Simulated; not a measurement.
# Na2WO4 (Fd-3m): O_i (8-fold void), q = 0

Wanted: the geometry of O_i (8-fold void) at charge 0 in Na2WO4 (Fd-3m), and the states that it brings. We take a cell of 56 host atoms with 1 O put in.

Main program and level: unnamed code; plane-wave PAW DFT, PBEsol; relaxation and single points of a defect supercell.

**1. The structure**

The cell holds 57 atoms: 16 Na, 8 W and 33 O. Its edges and angles: a = 9.109 Å, b = 9.109 Å, c = 9.109 Å, α = 90.0°, β = 90.0°, γ = 90.0°. It derives from Na2WO4 (space group Fd-3m). Nearest the centre at fractional (0.250, 0.250, 0.250): O57 at 0.00 Å, Na1 at 1.97 Å, Na13 at 1.97 Å, Na5 at 1.97 Å, Na9 at 1.97 Å, O41 at 2.16 Å, O45 at 2.16 Å, O49 at 2.16 Å.

Known beforehand: the electronic dielectric constant, 2.87, and the static one, 6.09, from a response run on this crystal (DFPT, PBEsol) at that run's own cell.

The cell's shortest repeat is 9.1 Å.

The total moment is held at 2 μB.

**2. Relaxing the atoms, PBEsol**

Each atom starts 0.05 Å or so off its site in a random direction: a symmetric start keeps its symmetry, and would miss off-centre moves and Jahn–Teller distortions. Forces are taken at one point at (¼, ¼, ¼). The moment is locked at 2 μB to get this spin state; other moments, where tried, are runs of their own.

Contents of q0_M2.relax/input.yaml:

```yaml
crystal:
  lattice:
    - [9.1091061, 0.0, 0.0]
    - [0.0, 9.1091061, 0.0]
    - [0.0, 0.0, 9.1091061]
  atoms:
    - { symbol: Na, position: [0.125, 0.375, 0.375] }
    - { symbol: Na, position: [0.125, 0.875, 0.875] }
    - { symbol: Na, position: [0.625, 0.375, 0.875] }
    - { symbol: Na, position: [0.625, 0.875, 0.375] }
    - { symbol: Na, position: [0.375, 0.125, 0.375] }
    - { symbol: Na, position: [0.375, 0.625, 0.875] }
    - { symbol: Na, position: [0.875, 0.125, 0.875] }
    - { symbol: Na, position: [0.875, 0.625, 0.375] }
    - { symbol: Na, position: [0.375, 0.375, 0.125] }
    - { symbol: Na, position: [0.375, 0.875, 0.625] }
    - { symbol: Na, position: [0.875, 0.375, 0.625] }
    - { symbol: Na, position: [0.875, 0.875, 0.125] }
    - { symbol: Na, position: [0.125, 0.125, 0.125] }
    - { symbol: Na, position: [0.125, 0.625, 0.625] }
    - { symbol: Na, position: [0.625, 0.125, 0.625] }
    - { symbol: Na, position: [0.625, 0.625, 0.125] }
    - { symbol: W, position: [0.25, 0.25, 0.75] }
    - { symbol: W, position: [0.25, 0.75, 0.25] }
    - { symbol: W, position: [0.75, 0.25, 0.25] }
    - { symbol: W, position: [0.75, 0.75, 0.75] }
    - { symbol: W, position: [0.0, 0.0, 0.5] }
    - { symbol: W, position: [0.0, 0.5, 0.0] }
    - { symbol: W, position: [0.5, 0.0, 0.0] }
    - { symbol: W, position: [0.5, 0.5, 0.5] }
    - { symbol: O, position: [0.36328797, 0.13671203, 0.63671203] }
    - { symbol: O, position: [0.36328797, 0.63671203, 0.13671203] }
    - { symbol: O, position: [0.86328797, 0.13671203, 0.13671203] }
    - { symbol: O, position: [0.86328797, 0.63671203, 0.63671203] }
    - { symbol: O, position: [0.13671203, 0.36328797, 0.63671203] }
    - { symbol: O, position: [0.13671203, 0.86328797, 0.13671203] }
    - { symbol: O, position: [0.63671203, 0.36328797, 0.13671203] }
    - { symbol: O, position: [0.63671203, 0.86328797, 0.63671203] }
    - { symbol: O, position: [0.13671203, 0.13671203, 0.86328797] }
    - { symbol: O, position: [0.13671203, 0.63671203, 0.36328797] }
    - { symbol: O, position: [0.63671203, 0.13671203, 0.36328797] }
    - { symbol: O, position: [0.63671203, 0.63671203, 0.86328797] }
    - { symbol: O, position: [0.36328797, 0.36328797, 0.86328797] }
    - { symbol: O, position: [0.36328797, 0.86328797, 0.36328797] }
    - { symbol: O, position: [0.86328797, 0.36328797, 0.36328797] }
    - { symbol: O, position: [0.86328797, 0.86328797, 0.86328797] }
    - { symbol: O, position: [0.38671203, 0.11328797, 0.11328797] }
    - { symbol: O, position: [0.38671203, 0.61328797, 0.61328797] }
    - { symbol: O, position: [0.88671203, 0.11328797, 0.61328797] }
    - { symbol: O, position: [0.88671203, 0.61328797, 0.11328797] }
    - { symbol: O, position: [0.11328797, 0.38671203, 0.11328797] }
    - { symbol: O, position: [0.11328797, 0.88671203, 0.61328797] }
    - { symbol: O, position: [0.61328797, 0.38671203, 0.61328797] }
    - { symbol: O, position: [0.61328797, 0.88671203, 0.11328797] }
    - { symbol: O, position: [0.11328797, 0.11328797, 0.38671203] }
    - { symbol: O, position: [0.11328797, 0.61328797, 0.88671203] }
    - { symbol: O, position: [0.61328797, 0.11328797, 0.88671203] }
    - { symbol: O, position: [0.61328797, 0.61328797, 0.38671203] }
    - { symbol: O, position: [0.38671203, 0.38671203, 0.38671203] }
    - { symbol: O, position: [0.38671203, 0.88671203, 0.88671203] }
    - { symbol: O, position: [0.88671203, 0.38671203, 0.88671203] }
    - { symbol: O, position: [0.88671203, 0.88671203, 0.38671203] }
  supercell: [1, 1, 1]
  defects: [{ interstitial: { symbol: O, position: [0.25, 0.25, 0.25] } }]
basis:
  ecutwfc: 420
  xc_grid: 2
hamiltonian:
  xc: pbesol
kpoints:
  mp_grid: { grid: [1, 1, 1], shift: [0.25, 0.25, 0.25] }
magnetization:
  spin_polarized: true
  initial_magnetization: 2
  spin_locking: { lock_magnetization: hard }
scf:
  occupations: { method: fixed }
  max_iter: 60
output:
  forces: true
  charged_corrections: { epsilon: 2.87, static_epsilon: 6.09 }
relax:
  f_tol: 0.02
  max_steps: 80
  random_displacement: { amplitude: 0.05, seed: 9811 }
checkpoint:
  write: "../q0_M2.relax.run"
  compress: false
  write_wavefunctions: true
  write_every: 100000
```

Run with:

```
dft run input.yaml --threads 4 --pin off --max-ram 7536MiB --backend cpu --events-out ev --progress --plain --runs-dir out
```

Numbers of over 12 decimals in the logs are rounded to 6 here.

The log of the run:

```text
[... repeated set-up lines and file paths are left out, and long positions are rounded to six places ...]
Engine: dft, aarch64-unknown-linux-gnu
Pseudopotentials: kind: paw
Pseudopotential: Na, paw, valence charge 9, recommended cutoff 420 eV (normal), Na.paw
Pseudopotential: W, paw, valence charge 14, recommended cutoff 420 eV (normal), W.paw
Pseudopotential: O, paw, valence charge 6, recommended cutoff 420 eV (normal), O.paw
Functional definition: PBEsol
  exchange = pbesol_x
  correlation = pbesol_c
Crystal: 57 atoms, lattice volume = 755.835 Å³
Basis set: ecut = 420 eV, 14771 PW (Γ), exchange–correlation on 128×128×128 points (8 copies of the dense FFT grid, shifted against one another)
Bands: 285, of which v1, the nominal top of the filled ones, is band 227 counted from 1 (226 counted from 0)
Symmetry: 1 space group operations
k-points: 1
Non-local potential: Na, projectors of the file, l = 0: 3, l = 1: 2, l = 2: 1
Non-local potential: W, projectors of the file, l = 0: 3, l = 1: 2, l = 2: 2, l = 3: 1
Non-local potential: O, projectors of the file, l = 0: 2, l = 1: 2, l = 2: 1
PAW form: soft (Blöchl's): semilocal exchange-correlation on the pseudo side does not see the compensation charge
PAW frozen core: Na, regenerated for the run's functional, and the local potential with it (the file was generated under x = pbe(κ = 0.804, μ = 0.219515), c = pbe(β = 0.066725))
PAW frozen core: W, regenerated for the run's functional, and the local potential with it (the file was generated under x = pbe(κ = 0.804, μ = 0.219515), c = pbe(β = 0.066725))
PAW frozen core: O, regenerated for the run's functional, and the local potential with it (the file was generated under x = pbe(κ = 0.804, μ = 0.219515), c = pbe(β = 0.066725))
PAW one-centre angular grid: Na, 110 points (default); XC on 64 Gauss nodes
PAW one-centre angular grid: W, 590 points (default); XC on 64 Gauss nodes
PAW one-centre angular grid: O, 110 points (default); XC on 64 Gauss nodes
Initial density: superposition of atomic densities (chi_scale 0.1, normalization cell, long waves kept (reshape's long-wave potential 0.28 eV rms))
Starting moments: Σ|m| = 2 μB on 57 of 57 sites
Initial wavefunctions: pseudopotential atomic-orbital guess
Functional: x = pbesol(κ = 0.804, μ = 0.123457), c = pbesol(β = 0.046)
SCF iter   1: F=—  HF=-124257.924168 eV  |F-HF|=—  |Δ(HF+E_count)|=         —  Δρ=5.92e-2 (↑5.76e-2 ↓5.92e-2)  dr2=1.83e2  dr2_m=9.89e-1  M=2.000 μB ∫|m|=2.118 μB  β_m=0.30  ethr=3.10e-3  ⟨swp⟩=5.0  Hψ=1454  notcnv=0  defer=105
preconditioner: auto → Resta (q_TF=auto, 2.506 Å⁻¹)  ε∞=3.8  [insulator: Δε(μ)=0.029 eV  Ē_g=13.121 eV  n_scr=202 (ndim 8)  ℏωp=21.9 eV  f_vac=0.000  ε∞_Penn≈3.8]
spin=Collinear: Resta preconditioning applied to the charge; magnetization (m = ρ↑ − ρ↓) channel mixes plain (no charge-response kernel on spin).
SCF iter   2: F=—  HF=-124221.486584 eV  |F-HF|=—  |Δ(HF+E_count)|=    3.64e1  Δρ=3.63e-2 (↑3.17e-2 ↓3.63e-2)  dr2=5.06e1  dr2_m=1.08e0  M=2.000 μB ∫|m|=2.129 μB  β_m=0.43  ethr=3.10e-3  ⟨swp⟩=3.0  Hψ=991  notcnv=0  defer=105
SCF iter   3: F=—  HF=-124207.302948 eV  |F-HF|=—  |Δ(HF+E_count)|=    1.42e1  Δρ=1.43e-2 (↑1.40e-2 ↓1.43e-2)  dr2=6.72e0  dr2_m=2.57e-1  M=2.000 μB ∫|m|=2.148 μB  β_m=0.55  ethr=3.10e-3  ⟨swp⟩=2.5  Hψ=1267  notcnv=0  defer=111
SCF iter   4: F=—  HF=-124205.394057 eV  |F-HF|=—  |Δ(HF+E_count)|=    1.91e0  Δρ=1.21e-2 (↑6.14e-3 ↓1.21e-2)  dr2=2.33e0  dr2_m=1.71e-1  M=2.000 μB ∫|m|=2.121 μB  β_m=0.55  ethr=1.48e-3  ⟨swp⟩=2.5  Hψ=746  notcnv=0  defer=106
SCF iter   5: F=—  HF=-124204.902249 eV  |F-HF|=—  |Δ(HF+E_count)|=   4.92e-1  Δρ=3.31e-3 (↑3.31e-3 ↓3.16e-3)  dr2=3.10e-1  dr2_m=7.69e-3  M=2.000 μB ∫|m|=2.103 μB  β_m=0.58  ethr=5.13e-4  ⟨swp⟩=2.5  Hψ=868  notcnv=0  defer=112
SCF iter   6: F=—  HF=-124204.865254 eV  |F-HF|=—  |Δ(HF+E_count)|=   3.70e-2  Δρ=1.83e-3 (↑1.33e-3 ↓1.83e-3)  dr2=5.37e-2  dr2_m=2.29e-3  M=2.000 μB ∫|m|=2.092 μB  β_m=0.58  ethr=6.83e-5  ⟨swp⟩=2.0  Hψ=802  notcnv=0  defer=112
SCF iter   7: F=—  HF=-124204.868331 eV  |F-HF|=—  |Δ(HF+E_count)|=   3.08e-3  Δρ=6.80e-4 (↑6.61e-4 ↓6.80e-4)  dr2=1.04e-2  dr2_m=9.65e-5  M=2.000 μB ∫|m|=2.090 μB  β_m=0.65  ethr=1.18e-5  ⟨swp⟩=3.0  Hψ=731  notcnv=0  defer=112
SCF iter   8: F=—  HF=-124204.872719 eV  |F-HF|=—  |Δ(HF+E_count)|=   4.39e-3  Δρ=3.53e-4 (↑2.54e-4 ↓3.53e-4)  dr2=1.99e-3  dr2_m=1.25e-4  M=2.000 μB ∫|m|=2.087 μB  β_m=0.60  ethr=2.29e-6  ⟨swp⟩=2.0  Hψ=677  notcnv=0  defer=112
SCF iter   9: F=—  HF=-124204.874897 eV  |F-HF|=—  |Δ(HF+E_count)|=   2.18e-3  Δρ=1.48e-4 (↑9.57e-5 ↓1.48e-4)  dr2=2.55e-4  dr2_m=3.71e-5  M=2.000 μB ∫|m|=2.086 μB  β_m=0.67  ethr=4.39e-7  ⟨swp⟩=2.0  Hψ=822  notcnv=0  defer=110
SCF iter  10: F=—  HF=-124204.875021 eV  |F-HF|=—  |Δ(HF+E_count)|=   1.25e-4  Δρ=1.13e-4 (↑4.12e-5 ↓1.13e-4)  dr2=9.01e-5  dr2_m=2.13e-5  M=2.000 μB ∫|m|=2.086 μB  β_m=0.81  ethr=5.62e-8  ⟨swp⟩=2.0  Hψ=774  notcnv=0  defer=109
SCF iter  11: F=—  HF=-124204.875047 eV  |F-HF|=—  |Δ(HF+E_count)|=   2.51e-5  Δρ=8.36e-5 (↑4.73e-5 ↓8.36e-5)  dr2=8.57e-5  dr2_m=8.46e-6  M=2.000 μB ∫|m|=2.085 μB  β_m=0.69  ethr=1.98e-8  ⟨swp⟩=2.0  Hψ=779  notcnv=0  defer=109
SCF iter  12: F=—  HF=-124204.875035 eV  |F-HF|=—  |Δ(HF+E_count)|=   1.13e-5  Δρ=5.15e-5 (↑9.87e-6 ↓5.15e-5)  dr2=1.14e-5  dr2_m=4.77e-6  M=2.000 μB ∫|m|=2.085 μB  β_m=0.84  ethr=1.89e-8  ⟨swp⟩=2.0  Hψ=753  notcnv=0  defer=109
SCF iter  13: F=—  HF=-124204.875039 eV  |F-HF|=—  |Δ(HF+E_count)|=   3.31e-6  Δρ=3.21e-5 (↑1.87e-5 ↓3.21e-5)  dr2=1.29e-5  dr2_m=1.23e-6  M=2.000 μB ∫|m|=2.085 μB  β_m=0.76  ethr=2.20e-9  ⟨swp⟩=4.0  Hψ=1484  notcnv=0
SCF iter  14: F=—  HF=-124204.875037 eV  |F-HF|=—  |Δ(HF+E_count)|=   1.22e-6  Δρ=2.88e-5 (↑7.47e-6 ↓2.88e-5)  dr2=5.13e-6  dr2_m=1.31e-6  M=2.000 μB ∫|m|=2.085 μB  β_m=0.84  ethr=2.20e-9  ⟨swp⟩=2.0  Hψ=1580  notcnv=0
SCF iter  15: F=-124204.875037 eV  HF=-124204.875038 eV  |F-HF|=9.12e-7  |Δ(HF+E_count)|=   4.16e-7  Δρ=1.33e-5 (↑6.06e-6 ↓1.33e-5)  dr2=1.43e-6  dr2_m=2.80e-7  M=2.000 μB ∫|m|=2.085 μB  ethr=1.13e-9  ⟨swp⟩=3.5  Hψ=1482  notcnv=0
SCF 1 converged in 15 iterations: F = -124204.875037 eV  dr2 = 1.43e-6
  greatest PAW one-centre occupation: 1.000 electrons in one spin orbital (limit 2), on the W atom at site 20 (counted from 0), in its partial waves of l = 0
relax step   1: F+E_penalty+E_count = -124204.87503683 eV  Δ(F+E_penalty+E_count) = +0.000e0 eV  max|allowed force component| = 4.536e0 eV/Å  Δτ_max = 0.0000 Å  (15 SCF iters, dr2 threshold 1.00e-5 eV, accepted)
[... the SCF cycles and remarks between the steps are left out from here to the last step ...]
relax step   2: F+E_penalty+E_count = -124206.91369354 eV  Δ(F+E_penalty+E_count) = -2.039e0 eV  max|allowed force component| = 1.146e0 eV/Å  Δτ_max = 0.1440 Å  (8 SCF iters, dr2 threshold 1.00e-4 eV, accepted)
relax step   3: F+E_penalty+E_count = -124207.38519260 eV  Δ(F+E_penalty+E_count) = -4.715e-1 eV  max|allowed force component| = 4.501e-1 eV/Å  Δτ_max = 0.2000 Å  (8 SCF iters, dr2 threshold 8.21e-5 eV, accepted)
relax step   4: F+E_penalty+E_count = -124207.52849376 eV  Δ(F+E_penalty+E_count) = -1.433e-1 eV  max|allowed force component| = 3.620e-1 eV/Å  Δτ_max = 0.1432 Å  (8 SCF iters, dr2 threshold 1.29e-5 eV, accepted)
relax step   5: F+E_penalty+E_count = -124207.57638031 eV  Δ(F+E_penalty+E_count) = -4.789e-2 eV  max|allowed force component| = 1.805e-1 eV/Å  Δτ_max = 0.2000 Å  (9 SCF iters, dr2 threshold 2.02e-5 eV, accepted)
relax step   6: F+E_penalty+E_count = -124207.59092672 eV  Δ(F+E_penalty+E_count) = -1.455e-2 eV  max|allowed force component| = 3.735e-2 eV/Å  Δτ_max = 0.0635 Å  (7 SCF iters, dr2 threshold 8.09e-6 eV, accepted)
SCF iter   1: F=—  HF=-124207.588525 eV  |F-HF|=—  |Δ(HF+E_count)|=         —  Δρ=1.20e-3 (↑8.00e-4 ↓1.20e-3)  dr2=8.48e-3  dr2_m=3.78e-3  M=2.000 μB ∫|m|=2.092 μB  β_m=0.30  ethr=1.73e-5  ⟨swp⟩=5.0  Hψ=1035  notcnv=0  defer=112
SCF iter   2: F=—  HF=-124207.588992 eV  |F-HF|=—  |Δ(HF+E_count)|=   4.66e-4  Δρ=8.41e-4 (↑5.77e-4 ↓8.41e-4)  dr2=3.08e-3  dr2_m=2.01e-3  M=2.000 μB ∫|m|=2.092 μB  β_m=0.55  ethr=1.87e-6  ⟨swp⟩=2.0  Hψ=840  notcnv=0  defer=109
SCF iter   3: F=—  HF=-124207.590193 eV  |F-HF|=—  |Δ(HF+E_count)|=   1.20e-3  Δρ=3.40e-4 (↑2.31e-4 ↓3.40e-4)  dr2=1.73e-3  dr2_m=2.08e-4  M=2.000 μB ∫|m|=2.092 μB  β_m=0.51  ethr=6.78e-7  ⟨swp⟩=2.0  Hψ=836  notcnv=0  defer=94
SCF iter   4: F=—  HF=-124207.590027 eV  |F-HF|=—  |Δ(HF+E_count)|=   1.66e-4  Δρ=6.46e-5 (↑3.56e-5 ↓6.46e-5)  dr2=3.42e-5  dr2_m=5.83e-6  M=2.000 μB ∫|m|=2.092 μB  β_m=0.59  ethr=3.82e-7  ⟨swp⟩=2.0  Hψ=732  notcnv=0  defer=94
SCF iter   5: F=—  HF=-124207.591857 eV  |F-HF|=—  |Δ(HF+E_count)|=   1.83e-3  Δρ=3.17e-5 (↑1.81e-5 ↓3.17e-5)  dr2=1.30e-5  dr2_m=1.17e-6  M=2.000 μB ∫|m|=2.092 μB  β_m=0.61  ethr=7.54e-9  ⟨swp⟩=2.0  Hψ=797  notcnv=0  defer=94
SCF iter   6: F=—  HF=-124207.591857 eV  |F-HF|=—  |Δ(HF+E_count)|=   3.90e-7  Δρ=7.51e-6 (↑6.75e-6 ↓7.51e-6)  dr2=1.30e-6  dr2_m=3.83e-8  M=2.000 μB ∫|m|=2.092 μB  β_m=0.66  ethr=2.86e-9  ⟨swp⟩=2.0  Hψ=706  notcnv=0  defer=94
SCF iter   7: F=—  HF=-124207.591858 eV  |F-HF|=—  |Δ(HF+E_count)|=   2.41e-7  Δρ=4.54e-6 (↑3.83e-6 ↓4.54e-6)  dr2=5.10e-7  dr2_m=9.36e-9  M=2.000 μB ∫|m|=2.092 μB  β_m=0.65  ethr=2.86e-10  ⟨swp⟩=2.0  Hψ=738  notcnv=0  defer=94
SCF iter   8: F=-124207.591858 eV  HF=-124207.591858 eV  |F-HF|=9.92e-9  |Δ(HF+E_count)|=   2.50e-8  Δρ=1.09e-6 (↑9.05e-7 ↓1.09e-6)  dr2=3.09e-8  dr2_m=1.90e-9  M=2.000 μB ∫|m|=2.092 μB  ethr=2.20e-11  ⟨swp⟩=2.0  Hψ=1556  notcnv=0
SCF 7 converged in 8 iterations: F = -124207.591858 eV  dr2 = 3.09e-8
relax step   7: F+E_penalty+E_count = -124207.59185756 eV  Δ(F+E_penalty+E_count) = -9.308e-4 eV  max|allowed force component| = 1.559e-2 eV/Å  Δτ_max = 0.0179 Å  (8 SCF iters, accepted)
NSCF: frozen V_eff on 1 k-points
the band table was solved once a step of the walk had ended and its energy, with any forces and stress, was formed, with the checks that follow a solve (2259 applications of the Hamiltonian). They found nothing against the state; [...]
SCF converged after 8 iterations
Stability checked in part: among states of this total moment the steps that led to this state did not find it unstable. No probe was made; neither looks for a lower state of another moment (fixed_total_moment; see scf.lower_state_search)
Magnetization: 2.0000 μB (228.0000 up, 226.0000 down)
Absolute magnetization: 2.0959 μB (∫|ρ↑−ρ↓|, with the PAW one-centre terms)
Spin contamination: 0.0057 ħ² per cell (⟨S²⟩ above its minimum at these occupations)
Per-site moments (μB) at R_I (Å): [(0.00216956, 0.916705), (5.930226243144573e-6, 0.967432), (2.319637989925579e-5, 0.967454), [... 54 left out ...]
Free energy (F): -124207.591858 eV
Harris-Foulkes:  -124207.591858 eV  (|F-HF|=9.92e-9)
Internal energy: -124207.591858 eV  (E = F + TS)
E sigma→0 (E₀):  -124207.591858 eV
Fermi energy:    4.886286 (↑ 4.555486, ↓ 4.886286) eV
--- Per-component energies (eV) ---
  E_band       = -5775.789461
  E_kinetic    = 11270.147564
  E_local      = -40314.937496  (includes V_loc(G=0)·N_el)
  E_nonlocal   = 3473.561147
  E_hartree    = 14181.711086
  E_xc         = -5123.055524
  E_vxc        = -5763.091046  (∫ρ·V_xc dr)
  E_paw        = -76563.233171  (= ΣΔE_a)
  E_vpaw       = -2804.973988  (= ΣTr[D̂ρ^β])
  E_aug_tail   = 0.080855  (compensation charges beyond the density's cutoff)
  E_ewald      = -31135.680258
  E_core_change = 3.813939  (= ΣΔE_core)
  E_smearing   = -0.000000  (= −TS)
  E_closure    = -0.000000  (closes the sum)
  Σ components = -124207.591858   (vs F -124207.591858, Δ=0.00e0)
--- Forces (eV/Å), atoms counted from 1 ---
  atom   1  Na     0.00755572    -0.00725534     0.00296779
  atom   2  Na    -0.00145703     0.00458745    -0.00153122
  [... 2 atoms left out ...]
  atom   5  Na    -0.00904944     0.00824206    -0.00028452
  [... 3 atoms left out ...]
  atom   9  Na    -0.00543553    -0.00549437     0.00508842
  [... 3 atoms left out ...]
  atom  13  Na     0.00227852     0.00446467     0.00124072
  [... 11 atoms left out ...]
  atom  25  O      0.00905059    -0.01049918    -0.00149647
  [... 15 atoms left out ...]
  atom  41  O      0.01283324    -0.01436736    -0.01558954
  [... 3 atoms left out ...]
  atom  45  O      0.00003697    -0.00194714     0.00567013
  [... 3 atoms left out ...]
  atom  49  O     -0.00360011    -0.00644820     0.00209270
  [... 3 atoms left out ...]
  atom  53  O      0.00852169     0.00730620     0.00722295
  [... 3 atoms left out ...]
  atom  57  O     -0.00451556     0.00179263    -0.00387597
  max |Σ_I F_I| component: 9.63e-5 eV/Å
--- Band table (eV) ---
  k-point 0 ↑: bands = ["-68.4380", "-68.4376", "-68.4278", "-68.4086", [... 277 left out ...] "14.6396", "14.8563", "14.8796", "14.9687"]
  k-point 0 ↓: bands = ["-68.4380", "-68.4377", "-68.4279", "-68.3983", [... 277 left out ...] "14.6453", "14.8679", "14.8897", "14.9778"]
--- Relaxed structure (7 steps of the walk, 7 accepted, 0 SCFs on fresh bases) ---
  F+E_penalty+E_count = -124207.59185756 eV   max|allowed force component| = 1.559e-2 eV/Å
  atoms:
    - { symbol: Na, position: [0.118293, 0.380943, 0.368857] }
    - { symbol: Na, position: [0.125484, 0.877032, 0.875210] }
    [... 2 atoms left out ...]
    - { symbol: Na, position: [0.410050, 0.088949, 0.408492] }
    [... 3 atoms left out ...]
    - { symbol: Na, position: [0.369146, 0.380023, 0.118975] }
    [... 3 atoms left out ...]
    - { symbol: Na, position: [0.119656, 0.130252, 0.119436] }
    [... 11 atoms left out ...]
    - { symbol: O, position: [0.366134, 0.133100, 0.645323] }
    [... 15 atoms left out ...]
    - { symbol: O, position: [0.386886, 0.112408, 0.094922] }
    [... 3 atoms left out ...]
    - { symbol: O, position: [0.102702, 0.396750, 0.102261] }
    [... 3 atoms left out ...]
    - { symbol: O, position: [0.093166, 0.112641, 0.387016] }
    [... 3 atoms left out ...]
    - { symbol: O, position: [0.386557, 0.406629, 0.386853] }
    [... 3 atoms left out ...]
    - { symbol: O, position: [0.279818, 0.220293, 0.281558] }
```

It took 2.2 min on 4 threads of Arm Neoverse V2, shared host; peak memory 2.5 GiB.

Relaxation path:

```
step  energy less that of the first step (eV)  largest force component (eV/Å)
   1                                   0.0000                          4.5359
   2                                  -2.0387                          1.1458
   3                                  -2.5102                          0.4501
   4                                  -2.6535                          0.3620
   5                                  -2.7013                          0.1805
   6                                  -2.7159                          0.0373
   7                                  -2.7168                          0.0156
```

The atoms that moved most (Å, from the sites as typed, ahead of the random displacement, the mean shift of all atoms taken out):

```
atom      dx      dy      dz  length
 Na5   0.320  -0.323   0.304   0.546
 O57   0.272  -0.265   0.286   0.475
 O53  -0.001   0.187   0.000   0.187
 O49  -0.183   0.000   0.001   0.183
 O45  -0.096   0.097  -0.102   0.170
 O41   0.002  -0.003  -0.169   0.169
 W22  -0.085   0.085  -0.089   0.150
 O55  -0.068   0.045  -0.071   0.108
```

The largest force component ends at 0.0156 eV/Å, within the tolerance of 0.02 eV/Å. The energy fell by 2.72 eV, counted from the randomly displaced start.

Neighbours of O57 at the end:

```
atom  distance (Å)
 Na5         2.043
 O53         2.179
 O49         2.185
 O41         2.193
 Na1         2.222
 Na9         2.230
Na13         2.232
 O45         2.803
```

[end of part 1 of 2]

[Logs are printed without paths, hosts, clocks, repeated set-up lines and the standing remarks that a program may print on its own settings, such as how far it seeks lower states.]

[Hosts, paths, dates, database ids (printed as entryN), source tags and the programs' standing remarks are cut or masked in the printed files.]

[A defect's name tells the site on which it was built; relaxed atoms can leave that site.]

[For some hosts the program warned that the k-mesh of the response run may be too coarse for force constants and the static dielectric constant; such warnings are not shown here.]
